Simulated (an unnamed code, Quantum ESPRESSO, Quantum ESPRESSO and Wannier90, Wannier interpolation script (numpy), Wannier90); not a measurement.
# Spin Hall response of MgCd

Aim: the intrinsic spin Hall conductivity of MgCd and its change with filling.

Calculated with Quantum ESPRESSO and Wannier90; PBE, plane waves, spinors with spin–orbit coupling; Wannier interpolation.

### 1. The starting structure

It takes space group Pm-3m (No. 221, cubic). Conventional cell: a = 3.473 Å, b = 3.473 Å, c = 3.473 Å, α = 90.00°, β = 90.00°, γ = 90.00°. Nearest to Mg lie 8 Cd at 3.01 Å. Nearest to Cd lie 8 Mg at 3.01 Å. Farther neighbours are not listed.

The cell is taken from the Materials Project. The cell comes from a database of computed structures and need not be a phase that has been made.

### 2. The state with spin–orbit coupling

Without spin–orbit coupling the spin Hall conductivity of a non-magnetic crystal vanishes, so the run uses two-component states. It also sets the energy scale for the windows of the Wannier step.

The input, scf.in:

```
&control
  calculation = 'scf', prefix = 'w', outdir = './tmp', pseudo_dir = './pseudo'
/
&system
  ibrav = 0, nat = 2, ntyp = 2
  ecutwfc = 87
  occupations = 'smearing', smearing = 'fd', degauss = 0.003675
  nbnd = 45
  noncolin = .true., lspinorb = .true.
/
&electrons
  conv_thr = 1e-09, mixing_beta = 0.4, mixing_mode = 'plain', electron_maxstep = 100
/
CELL_PARAMETERS angstrom
 3.47309620 0.00000000 0.00000000
 0.00000000 3.47309620 0.00000000
 0.00000000 0.00000000 3.47309620
ATOMIC_SPECIES
 Mg 1.0 Mg.upf
 Cd 1.0 Cd.upf
ATOMIC_POSITIONS crystal
 Mg 0.50000000 0.50000000 0.50000000
 Cd 0.00000000 0.00000000 0.00000000
K_POINTS automatic
 6 6 6 0 0 0
```

On the command line:

```bash
> OMP_NUM_THREADS=1 mpirun -n 2 pw.x -nk 2 -in scf.in > scf.out
```

The program printed:

```text
[excerpt: banner, timings and solver notes left out]
Program PWSCF v.7.5 starts
     bravais-lattice index     =            0
     lattice parameter (alat)  =       6.5632  a.u.
     unit-cell volume          =     282.7138 (a.u.)^3
     number of atoms/cell      =            2
     number of atomic types    =            2
     number of electrons       =        30.00
     number of Kohn-Sham states=           45
     kinetic-energy cutoff     =      87.0000  Ry
     charge density cutoff     =     348.0000  Ry
     scf convergence threshold =      1.0E-09
     mixing beta               =       0.4000
     number of iterations used =            8  plain     mixing
     Exchange-correlation= PBE
                           (   1   4   3   4   0   0   0)
     Non magnetic calculation with spin-orbit
     celldm(1)=   6.563201  celldm(2)=   0.000000  celldm(3)=   0.000000
     celldm(4)=   0.000000  celldm(5)=   0.000000  celldm(6)=   0.000000
     crystal axes: (cart. coord. in units of alat)
               a(1) = (   1.000000   0.000000   0.000000 )
               a(2) = (   0.000000   1.000000   0.000000 )
               a(3) = (   0.000000   0.000000   1.000000 )
     reciprocal axes: (cart. coord. in units 2 pi/alat)
               b(1) = (  1.000000  0.000000  0.000000 )
               b(2) = (  0.000000  1.000000  0.000000 )
               b(3) = (  0.000000  0.000000  1.000000 )
     PseudoPot. # 1 for Mg read from file:
     ./pseudo/Mg.upf
     Pseudo is Norm-conserving, Zval = 10.0
     Generated using ONCVPSP code by D. R. Hamann
     PseudoPot. # 2 for Cd read from file:
     ./pseudo/Cd.upf
     Pseudo is Norm-conserving + core correction, Zval = 20.0
     Generated using ONCVPSP code by D. R. Hamann
     atomic species   valence    mass     pseudopotential
     Mg               10.00     1.00000     Mg( 1.00)
     Cd               20.00     1.00000     Cd( 1.00)
     48 Sym. Ops., with inversion, found
   Cartesian axes
     site n.     atom                  positions (alat units)
         1        Mg     tau(   1) = (   0.5000000   0.5000000   0.5000000  )
         2        Cd     tau(   2) = (   0.0000000   0.0000000   0.0000000  )
     number of k points=    20  Fermi-Dirac smearing, width (Ry)=  0.0037
                       cart. coord. in units 2pi/alat
        k(    1) = (   0.0000000   0.0000000   0.0000000), wk =   0.0046296
        k(    2) = (   0.0000000   0.0000000   0.1666667), wk =   0.0277778
[... cut ...]
    19.9415  19.9415  27.0246  27.0297  27.0406
          k = 0.3333 0.3333-0.5000 (  3874 PWs)   bands (ev):
   -92.0991 -92.0991 -65.4729 -65.4729 -57.1892 -57.1892 -51.3612 -51.3612
   -51.3603 -51.3603 -32.4371 -32.4371 -32.1494 -32.1494 -32.1482 -32.1482
     1.5014   1.5014   1.5310   1.5310   2.0507   2.0507   2.3795   2.3795
     2.4683   2.4683   8.5727   8.5727   9.4726   9.4726  12.7129  12.7129
    13.5051  13.5051  14.0692  14.0692  14.1059  14.1059  17.6248  17.6248
    17.7657  17.7657  28.0162  28.0162  28.9905
          k = 0.3333-0.5000-0.5000 (  3868 PWs)   bands (ev):
   -92.0990 -92.0990 -65.4729 -65.4729 -57.1894 -57.1894 -51.3615 -51.3615
   -51.3606 -51.3606 -32.4375 -32.4375 -32.1498 -32.1498 -32.1487 -32.1487
     1.4721   1.4721   1.5139   1.5139   2.0106   2.0106   2.4226   2.4226
     2.5310   2.5310  10.2199  10.2199  10.5081  10.5081  10.6719  10.6719
    12.4247  12.4247  14.8074  14.8074  15.3043  15.3043  15.3813  15.3813
    15.9218  15.9218  29.6976  29.6977  30.2266
          k =-0.5000-0.5000-0.5000 (  3912 PWs)   bands (ev):
   -92.0994 -92.0994 -65.4728 -65.4728 -57.1898 -57.1898 -51.3616 -51.3616
   -51.3616 -51.3616 -32.4379 -32.4379 -32.1497 -32.1497 -32.1497 -32.1497
     1.4702   1.4702   1.4702   1.4702   1.9668   1.9668   2.5318   2.5318
     2.5318   2.5318  11.5226  11.5226  11.8879  11.8879  11.8879  11.8879
    12.3938  12.3938  13.5715  13.5715  13.5715  13.5715  13.6258  13.6258
    14.1678  14.1678  32.4530  32.4530  32.4531
     the Fermi energy is    10.9587 ev
!    total energy              =    -469.41157810 Ry
     estimated scf accuracy    <          5.4E-10 Ry
     smearing contrib. (-TS)   =      -0.00056752 Ry
     internal energy E=F+TS    =    -469.41101058 Ry
     The total energy is F=E-TS. E is the sum of the following terms:
     one-electron contribution =    -285.71601752 Ry
     hartree contribution      =     145.64056823 Ry
     xc contribution           =     -64.30890314 Ry
     ewald contribution        =    -265.02665815 Ry
     convergence has been achieved in   8 iterations
     XML data file, charge density, pseudopotentials, collected wavefunctions
     Called by init_run:
     Called by electrons:
     Called by c_bands:
     Called by *egterg:
     Called by h_psi:
                                        0.00s GPU  (     354 calls)
     General routines
     Parallel routines
=------------------------------------------------------------------------------=
   JOB DONE.
=------------------------------------------------------------------------------=
=------------------------------------------------------------------------------=
   JOB DONE.
=------------------------------------------------------------------------------=
```

Elapsed: 34 s, on 2 MPI ranks of Arm Neoverse V2, shared host.

Numbers from this step:

```yaml
fermi_energy: 10.96 eV
```

The run, held to time reversal, converged; its Fermi energy lies at 10.96 eV on this program's zero.

### 3. States along a path

A path that lies mostly off the mesh serves as the test of the interpolation.

The input, bands.in:

```
&control
  calculation = 'bands', prefix = 'w', outdir = './tmp', pseudo_dir = './pseudo', verbosity = 'low'
/
&system
  ibrav = 0, nat = 2, ntyp = 2
  ecutwfc = 87
  occupations = 'smearing', smearing = 'fd', degauss = 0.003675
  nbnd = 45
  noncolin = .true., lspinorb = .true.
/
&electrons
  conv_thr = 1e-09, mixing_beta = 0.4, mixing_mode = 'plain', electron_maxstep = 100, diago_full_acc = .true.
/
CELL_PARAMETERS angstrom
 3.47309620 0.00000000 0.00000000
 0.00000000 3.47309620 0.00000000
 0.00000000 0.00000000 3.47309620
ATOMIC_SPECIES
 Mg 1.0 Mg.upf
 Cd 1.0 Cd.upf
ATOMIC_POSITIONS crystal
 Mg 0.50000000 0.50000000 0.50000000
 Cd 0.00000000 0.00000000 0.00000000
K_POINTS crystal_b
6
 0.00000000 0.00000000 0.00000000 10
 0.00000000 0.50000000 0.00000000 10
 0.50000000 0.50000000 0.00000000 10
 0.00000000 0.00000000 0.00000000 10
 0.50000000 0.50000000 0.50000000 10
 0.00000000 0.50000000 0.00000000 10
```

On the command line:

```bash
> OMP_NUM_THREADS=1 mpirun -n 2 pw.x -nk 2 -in bands.in > bands.out
```

The program printed:

```text
[excerpt: banner, timings and solver notes left out]
[banner, memory and clock lines left out]
     bravais-lattice index     =            0
     lattice parameter (alat)  =       6.5632  a.u.
     unit-cell volume          =     282.7138 (a.u.)^3
     number of atoms/cell      =            2
     number of atomic types    =            2
     number of electrons       =        30.00
     number of Kohn-Sham states=           45
     kinetic-energy cutoff     =      87.0000  Ry
     charge density cutoff     =     348.0000  Ry
     Exchange-correlation= PBE
[...]
k = 0.0000 0.5000 0.0000 (  3868 PWs)   bands (ev):
   -92.0989 -92.0989 -65.4733 -65.4733 -57.1876 -57.1876 -51.3600 -51.3600
   -51.3565 -51.3565 -32.4346 -32.4346 -32.1485 -32.1485 -32.1440 -32.1440
     1.5176   1.5176   1.5861   1.5861   2.1785   2.1785   2.2351   2.2351
     2.3752   2.3752   5.9251   5.9251   6.3526   6.3526  17.2645  17.2645
    17.5774  17.5774  17.7341  17.7341  19.1325  19.1325  19.1823  19.1823
    20.2252  20.2252  20.4651  20.4651  21.3867
     XML data file, pseudopotentials, collected wavefunctions
                                        0.00s GPU  (    1215 calls)
                                        0.00s GPU  (    1215 calls)
```

Run time: 86 s. Hardware: 2 MPI ranks; 2.9 min of CPU time.

### 4. Non-self-consistent run

This interface needs every point of a uniform mesh, without symmetry, and many empty states for the outer window.

The input, nscf.in:

```
&control
  calculation = 'nscf', prefix = 'w', outdir = './tmp', pseudo_dir = './pseudo', verbosity = 'low'
/
&system
  ibrav = 0, nat = 2, ntyp = 2
  ecutwfc = 87
  occupations = 'smearing', smearing = 'fd', degauss = 0.003675
  nbnd = 70
  noncolin = .true., lspinorb = .true.
  nosym = .true., noinv = .true.
/
&electrons
  conv_thr = 1e-09, mixing_beta = 0.4, mixing_mode = 'plain', electron_maxstep = 100, diago_full_acc = .true.
/
CELL_PARAMETERS angstrom
 3.47309620 0.00000000 0.00000000
 0.00000000 3.47309620 0.00000000
 0.00000000 0.00000000 3.47309620
ATOMIC_SPECIES
 Mg 1.0 Mg.upf
 Cd 1.0 Cd.upf
ATOMIC_POSITIONS crystal
 Mg 0.50000000 0.50000000 0.50000000
 Cd 0.00000000 0.00000000 0.00000000
K_POINTS crystal
64
 0.0000000000 0.0000000000 0.0000000000 0.01562500
 0.0000000000 0.0000000000 0.2500000000 0.01562500
 0.0000000000 0.0000000000 0.5000000000 0.01562500
 ... (the rest of the uniform mesh)
```

On the command line:

```bash
> OMP_NUM_THREADS=1 mpirun -n 2 pw.x -nk 2 -in nscf.in > nscf.out
```

The program printed:

```text
[excerpt: banner, timings and solver notes left out]
[banner, memory and clock lines left out]
     bravais-lattice index     =            0
     lattice parameter (alat)  =       6.5632  a.u.
     unit-cell volume          =     282.7138 (a.u.)^3
     number of atoms/cell      =            2
     number of atomic types    =            2
     number of electrons       =        30.00
     number of Kohn-Sham states=           70
     kinetic-energy cutoff     =      87.0000  Ry
     charge density cutoff     =     348.0000  Ry
[...]
12.4513  12.4513  18.0094  18.0094  18.1218  18.1218  18.6352  18.6352
    23.5376  23.5376  23.7960  23.7960  23.8229  23.8229  26.0975  26.0975
    29.2678  29.2678  29.2848  29.2848  29.2926  29.2926  30.2433  30.2433
    30.5228  30.5228  33.4606  33.4606  36.1899  36.1899  36.4951  36.4951
    36.5526  36.5526  39.6655  39.6655  39.6702  39.6702
     the Fermi energy is    11.2985 ev
     (compare with:    10.9587 eV, computed in scf)
     XML data file, pseudopotentials, collected wavefunctions
                                        0.00s GPU  (    1554 calls)
                                        0.00s GPU  (    1554 calls)
```

Run time: 3.8 min. Hardware: 2 MPI ranks.

### 5. The interface to Wannier90

Overlaps between neighbouring points give spreads and the position operator; the spin matrices serve the spin current.

The input, pw2wan.in:

```
&inputpp
  outdir = './tmp', prefix = 'w', seedname = 'w'
  write_mmn = .true., write_amn = .true., write_spn = .true., spn_formatted = .true.
/
```

On the command line:

```bash
> OMP_NUM_THREADS=1 mpirun -n 2 pw2wannier90.x -in pw2wan.in > pw2wannier90.out
```

The program printed:

```text
[excerpt: banner, timings and solver notes left out]
[banner, memory and clock lines left out]
     Reading nscf_save data
     ./tmp/w.save/
     IMPORTANT: XC functional enforced from input :
     Exchange-correlation= PBE
                           (   1   4   3   4   0   0   0)
     Any further DFT definition will be discarded
     Please, verify this is what you really want
     Reading collected, re-writing distributed wavefunctions
      Spin CASE ( non-collinear )
  Wannier mode is: standalone
  -----------------
  *** Reading nnkp
  -----------------
[...]
0.500000    0.500000    0.500000  1  1  1    1.000000
[... cut ...]
  *** Compute  A projections
  Number of local k points =       64
  AMN calculated
  ---------------
  *** Compute  M
  ---------------
  Number of local k points =       64
  MMN calculated
  ------------------
  *** Compute  Spin
  ------------------
  Number of local k points =       64
  SPIN calculated
  *** Orbital terms are not computed
  *** SHC terms are not computed
  ----------------
  *** Write bands
  ----------------
  *** Plot info is not printed
  *** Parity info is not printed
  ------------
  *** Stop pp
  ------------
     Internal routines:
     Internal routines:
```

It took 38 s on 2 MPI ranks.

### 6. Wannier90

The subspace is chosen for smoothness across the zone with the frozen states kept; with no localisation steps the functions are the projections of the trial orbitals on that subspace.

The input, w.win:

```
num_wann = 26
num_bands = 54
exclude_bands = 1-16
dis_win_max = 36.78
dis_froz_max = 13.96
dis_num_iter = 40
dis_conv_tol = 1e-7
dis_mix_ratio = 0.8
num_iter = 0
conv_tol = 1e-6
conv_window = 4
num_print_cycles = 50
guiding_centres = true
spinors = true
spn_formatted = true
write_u_matrices = true
begin projections
f=0.500000,0.500000,0.500000:s;p
f=0.000000,0.000000,0.000000:s;p;d
end projections
begin unit_cell_cart
ang
 3.47309620 0.00000000 0.00000000
 0.00000000 3.47309620 0.00000000
 0.00000000 0.00000000 3.47309620
end unit_cell_cart
begin atoms_frac
Mg 0.50000000 0.50000000 0.50000000
Cd 0.00000000 0.00000000 0.00000000
end atoms_frac
mp_grid = 4 4 4
begin kpoints
 0.0000000000 0.0000000000 0.0000000000
 0.0000000000 0.0000000000 0.2500000000
 0.0000000000 0.0000000000 0.5000000000
 ... (the rest of the uniform mesh)
end kpoints
```

On the command line:

```bash
> OMP_NUM_THREADS=1 mpirun -n 2 wannier90.x w > wannier90.out
```

The program printed:

```text
[excerpt: banners, tables of k-points and intermediate centres left out]
                                    SYSTEM
                                    ------
                              Lattice Vectors (Ang)
                    a_1     3.473096   0.000000   0.000000
                    a_2     0.000000   3.473096   0.000000
                    a_3     0.000000   0.000000   3.473096
                   Unit Cell Volume:      41.89387  (Ang^3)
                        Reciprocal-Space Vectors (Ang^-1)
                    b_1     1.809102   0.000000   0.000000
                    b_2     0.000000   1.809102   0.000000
                    b_3     0.000000   0.000000   1.809102
 *----------------------------------------------------------------------------*
 |   Site       Fractional Coordinate          Cartesian Coordinate (Ang)     |
 +----------------------------------------------------------------------------+
 | mg   1   0.50000   0.50000   0.50000   |    1.73655   1.73655   1.73655    |
 | cd   1   0.00000   0.00000   0.00000   |    0.00000   0.00000   0.00000    |
 *----------------------------------------------------------------------------*
                                ------------
                                K-POINT GRID
[... cut ...]
  WF centre and spread    8  (  1.736548,  1.736548,  1.736548 )     2.13830231
  WF centre and spread    9  ( -0.000000, -0.000000, -0.000000 )     2.26924625
  WF centre and spread   10  ( -0.000000,  0.000000, -0.000000 )     2.26924625
  WF centre and spread   11  (  0.000000, -0.000000, -0.000000 )     2.37442259
  WF centre and spread   12  (  0.000000,  0.000000,  0.000000 )     2.37442259
  WF centre and spread   13  (  0.000000,  0.000000,  0.000000 )     2.37442804
  WF centre and spread   14  ( -0.000000, -0.000000, -0.000000 )     2.37442804
  WF centre and spread   15  ( -0.000000, -0.000000,  0.000000 )     2.37442804
  WF centre and spread   16  ( -0.000000,  0.000000,  0.000000 )     2.37442804
  WF centre and spread   17  ( -0.000000,  0.000000, -0.000000 )     0.60112140
  WF centre and spread   18  ( -0.000000, -0.000000, -0.000000 )     0.60112140
  WF centre and spread   19  (  0.000000, -0.000000, -0.000000 )     0.60201029
  WF centre and spread   20  (  0.000000,  0.000000, -0.000000 )     0.60201029
  WF centre and spread   21  (  0.000000, -0.000000,  0.000000 )     0.60201029
  WF centre and spread   22  (  0.000000,  0.000000,  0.000000 )     0.60201029
  WF centre and spread   23  (  0.000000, -0.000000, -0.000000 )     0.60112140
  WF centre and spread   24  (  0.000000,  0.000000,  0.000000 )     0.60112140
  WF centre and spread   25  ( -0.000000, -0.000000,  0.000000 )     0.60201031
  WF centre and spread   26  ( -0.000000,  0.000000,  0.000000 )     0.60201031
  Sum of centres and spreads ( 13.892385, 13.892385, 13.892385 )    42.05204551
         Spreads (Ang^2)       Omega I      =    25.036984772
        ================       Omega D      =     0.000176923
                               Omega OD     =    17.014883814
    Final Spread (Ang^2)       Omega Total  =    42.052045509
 Writing checkpoint file w.chk... done
 *---------------------------------------------------------------------------*
 |                               PLOTTING                                    |
 *---------------------------------------------------------------------------*
 *===========================================================================*
 *===========================================================================*
 All done: wannier90 exiting
```

Wannier90's subspace iteration was stopped at its cap, which is common practice; the check of the interpolation is the first test of the model.

Numbers from this step:

| Item | Value |
| --- | --- |
| gauge-invariant spread | 25.04 Å² |
| diagonal spread | 1.77e-4 Å² |
| off-diagonal spread | 17.01 Å² |
| total spread | 42.05 Å² |

[end of part 1 of 2]

[Logs and program files are shortened in this print: banners, set-up blocks, solver, clock and traceback lines can be left out without a mark of their own.]

[Logs are printed without paths, hosts, clocks, repeated set-up lines and the standing remarks that a program may print on its own settings, such as how far it seeks lower states.]

[Hosts, paths, dates, database ids (printed as entryN), source tags and the programs' standing remarks are cut or masked in the printed files.]

[Where a cell is said to come from a database of computed structures, the database is the Materials Project.]

[Lattice constants of own cells that a recipe calls measured were typed without a cited source.]
